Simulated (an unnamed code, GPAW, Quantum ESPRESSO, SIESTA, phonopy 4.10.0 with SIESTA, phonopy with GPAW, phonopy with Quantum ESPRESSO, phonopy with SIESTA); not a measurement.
# PbS (Galena): zone-centre modes from displaced atoms, part 3 of 3

Is this structure of PbS (Galena) stable at the zone centre, and do the programs agree?

Quantum ESPRESSO 7.5; DFT LDA, plane waves, GBRV ultrasoft pseudopotentials (first level; the others are named where they enter).

So far, highest optical zone-centre mode (no LO-TO term) (cm⁻¹): step 5 (force constants by phonopy, Quantum ESPRESSO LDA (own cell)) 79.2; step 8 (force constants by phonopy, GPAW LDA (own cell)) 75.7; step 11 (from forces to phonons, SIESTA LDA TZP) 93.8.

The database entry behind the starting cell differs from later determinations by our own check (about 0.1 % short), so it need not match the best structure at ambient conditions.

## 14. Force constants by phonopy, SIESTA LDA DZP

Level of this step: DFT LDA, numerical atomic orbitals (DZP), PseudoDojo norm-conserving pseudopotentials converted to PSML (phonopy 4.10.0 with SIESTA).

Input file phonons.py:

```python
import numpy as np
import phonopy

ph = phonopy.load('phonopy_disp.yaml', produce_fc=False, is_nac=False)
f = np.load('forces.npy')
ph.forces = f - f.mean(axis=1, keepdims=True)
ph.produce_force_constants()
ph.symmetrize_force_constants()
ph.run_qpoints([[0, 0, 0]])
print('THz', np.round(ph.qpoints.frequencies[0], 3))
ph.set_irreps([0, 0, 0], degeneracy_tolerance=0.05)
ph.show_irreps()
```

Launch:

```
> python phonons.py
```

The log of the run:

```text
THz [0.    0.    0.    3.325 3.325 3.325]

-------------------------------
  Irreducible representations
-------------------------------
q-point: [0. 0. 0.]
Point group: m-3m
Point group at q-point: m-3m

Original rotation matrices:

     1         2         3         4         5         6
 --------  --------  --------  --------  --------  --------
  1  0  0  -1  0  0   1  1  1  -1 -1 -1   0  1  0   0 -1  0
  0  1  0   0 -1  0   0  0 -1   0  0  1   1  0  0  -1  0  0
  0  0  1   0  0 -1  -1  0  0   1  0  0  -1 -1 -1   1  1  1

     7         8         9        10        11        12
 --------  --------  --------  --------  --------  --------
[...]
13        14        15        16        17        18
 --------  --------  --------  --------  --------  --------
[...]
37        38        39        40        41        42
[...]
43        44        45        46        47        48
[...]
Transformation matrix:

-0.500  0.000 -0.500
 0.000  0.500  0.500
 0.500  0.500  0.000

Rotation matrices after transformation matrix:

[...]
C4        S4       C4^2       sgh       C2        sgd
[...]
C4^2       sgh       C2        sgd       C3        S6
[...]
C2        sgd       C3        S6        C4        S4
[...]
C3        S6        C2        sgd       C3        S6
[...]
C4        S4        C3        S6        C4        S4
[...]
C3        S6        C2        sgd       C3        S6
 --------  --------  --------  --------  --------  --------
[...]
C2        sgd       C3        S6        C4        S4
 --------  --------  --------  --------  --------  --------
[...]
0  0 -1   0  0  1   0  0 -1   0  0  1   0  0 -1   0  0  1
  0 -1  0   0  1  0  -1  0  0   1  0  0   0  1  0   0 -1  0

Character table:

  1 (  -0.000): T1u
    ( 3,   0.0) ( 3, 180.0) ( 1,   0.0) ( 1, 180.0) ( 1, 180.0) ( 1,   0.0)
    ( 1,   0.0) ( 1, 180.0) ( 1, 180.0) ( 1,   0.0) ( 1, 180.0) ( 1,   0.0)
    ( 1, 180.0) ( 1,   0.0) ( 1, 180.0) ( 1,   0.0) ( 0,   0.0) ( 0,   0.0)
[...]
4 (   3.325): T1u
[...]
( 0,   0.0) ( 0,   0.0) ( 1, 180.0) ( 1,   0.0) ( 0,   0.0) ( 0,   0.0)
    ( 1, 180.0) ( 1,   0.0) ( 0,   0.0) ( 0,   0.0) ( 1,   0.0) ( 1, 180.0)
```

Numbers from this step:

```yaml
highest_optical_zone_centre_mode_no_lo_to_term: 110.9 cm⁻¹
lowest_optical_zone_centre_mode: 110.9 cm⁻¹
```

No LO-TO term; unit eigenvectors of the mass-weighted matrix. The modes at Γ (shares of kinetic energy by element, %):

```
mode  frequency (cm⁻¹)  symmetry  Pb %  S %
   1               0.0       T1u    87   13
   2               0.0       T1u    87   13
   3               0.0       T1u    87   13
   4             110.9       T1u    13   87
   5             110.9       T1u    13   87
   6             110.9       T1u    13   87
```

The highest optical mode goes from 79 cm⁻¹ in the first level to 111 cm⁻¹ in the same cell.

## 15. Side by side: Quantum ESPRESSO LDA GBRV ultrasoft 40 (own cell) and SIESTA LDA DZP

The SIESTA run has an energy shift of 0.002 Ry.

Worked out from the results:

```yaml
root_mean_square_difference: 31.72 cm⁻¹
largest_difference: 31.72 cm⁻¹
```

Optical modes, paired by symmetry label. Frequencies side by side, by row:

```
q (reciprocal lattice)  mode  Quantum ESPRESSO LDA GBRV ultrasoft 40 (own cell) (cm⁻¹)  SIESTA LDA DZP (cm⁻¹)
                 0 0 0     4                                                     79.21                  110.9
                 0 0 0     5                                                     79.21                  110.9
                 0 0 0     6                                                     79.21                  110.9
```

The largest difference on the solved modes is 31.7 cm⁻¹, 40 % of the first level's highest frequency, on a mode that goes from 79 to 111 cm⁻¹. With one functional a miss of this size is no scatter between programs: it points to the atomic-orbital basis or the pseudopotentials of the second run.

## 16. All levels side by side

Results are set side by side.

Optical modes at the zone centre, no LO-TO term. Levels:

```
                                            level  volume (Å³/atom)  highest (cm⁻¹)  median (cm⁻¹)  lowest optical (cm⁻¹)  imaginary modes
Quantum ESPRESSO LDA GBRV ultrasoft 40 (own cell)              24.9            79.2           79.2                   79.2                0
                          GPAW LDA 500 (own cell)             24.86            75.7           75.7                   75.7                0
                                   SIESTA LDA TZP              24.9            93.8           93.8                   93.8                0
                                   SIESTA LDA DZP              24.9           110.9          110.9                  110.9                0
```

The highest mode spans 75.7 to 110.9 cm⁻¹ over the rows.

## 17. What came out

| Quantity | Value |
| --- | --- |
| space group after relaxation | Fm-3m |
| highest and lowest optical mode, Quantum ESPRESSO LDA GBRV ultrasoft 40 (own cell) | 79 and 79 cm⁻¹ |
| highest and lowest optical mode, GPAW LDA 500 (own cell) | 76 and 76 cm⁻¹ |
| highest and lowest optical mode, SIESTA LDA TZP | 94 and 94 cm⁻¹ |
| highest and lowest optical mode, SIESTA LDA DZP | 111 and 111 cm⁻¹ |
| highest optical zone-centre mode (no LO-TO term) (first level) | 79.2 cm⁻¹ |

What this shows: With Quantum ESPRESSO LDA the optical modes of PbS (Galena) at the zone centre lie at 79 cm⁻¹, so it is stable at Γ. Without the LO-TO term the highest polar mode is the transverse one. In the first level's cell, SIESTA LDA TZP misses Quantum ESPRESSO LDA GBRV ultrasoft 40 by 18 %, and SIESTA LDA DZP, the farthest, misses it by 40 % of its highest frequency (root mean square). Each in its own relaxed cell, GPAW LDA 500 misses Quantum ESPRESSO LDA GBRV ultrasoft 40 by 4.5 % of its highest frequency (root mean square). Of the further levels SIESTA LDA TZP and SIESTA LDA DZP stand closest, 22 % apart by the same measure. No row of the table has an imaginary mode at the zone centre; other wavevectors were not solved. No LO-TO term was added to the displaced-cell results, so polar modes near Γ lack their splitting. These are harmonic frequencies at zero temperature: anharmonic shifts and linewidths and thermal expansion are left out. Spin-orbit coupling is left out, which can matter for the heavy elements here. The unnamed code's run uses PAW files made for PBE under another functional. The electrons are smeared by 0.1 eV in the forces, which acts like an electron temperature; in a metal or semimetal, modes can move by several per cent with it and with the k mesh.

Measured cost (LDA, PbS, 2 atoms), on shared hosts:

| program | run | k-mesh | cutoff | basis | supercell | hardware | wall time |
| --- | --- | --- | --- | --- | --- | --- | --- |
| unnamed code | SCF | 6×6×6 | 420 eV | – | – | 2 threads of Arm Neoverse V1 | 0.57 s |

[Host names and launcher messages were left out of these logs when they were recorded.]

[Logs are printed without paths, hosts, clocks, repeated set-up lines and the standing remarks that a program may print on its own settings, such as how far it seeks lower states.]

[Hosts, paths, dates, database ids (printed as entryN), source tags and the programs' standing remarks are cut or masked in the printed files.]
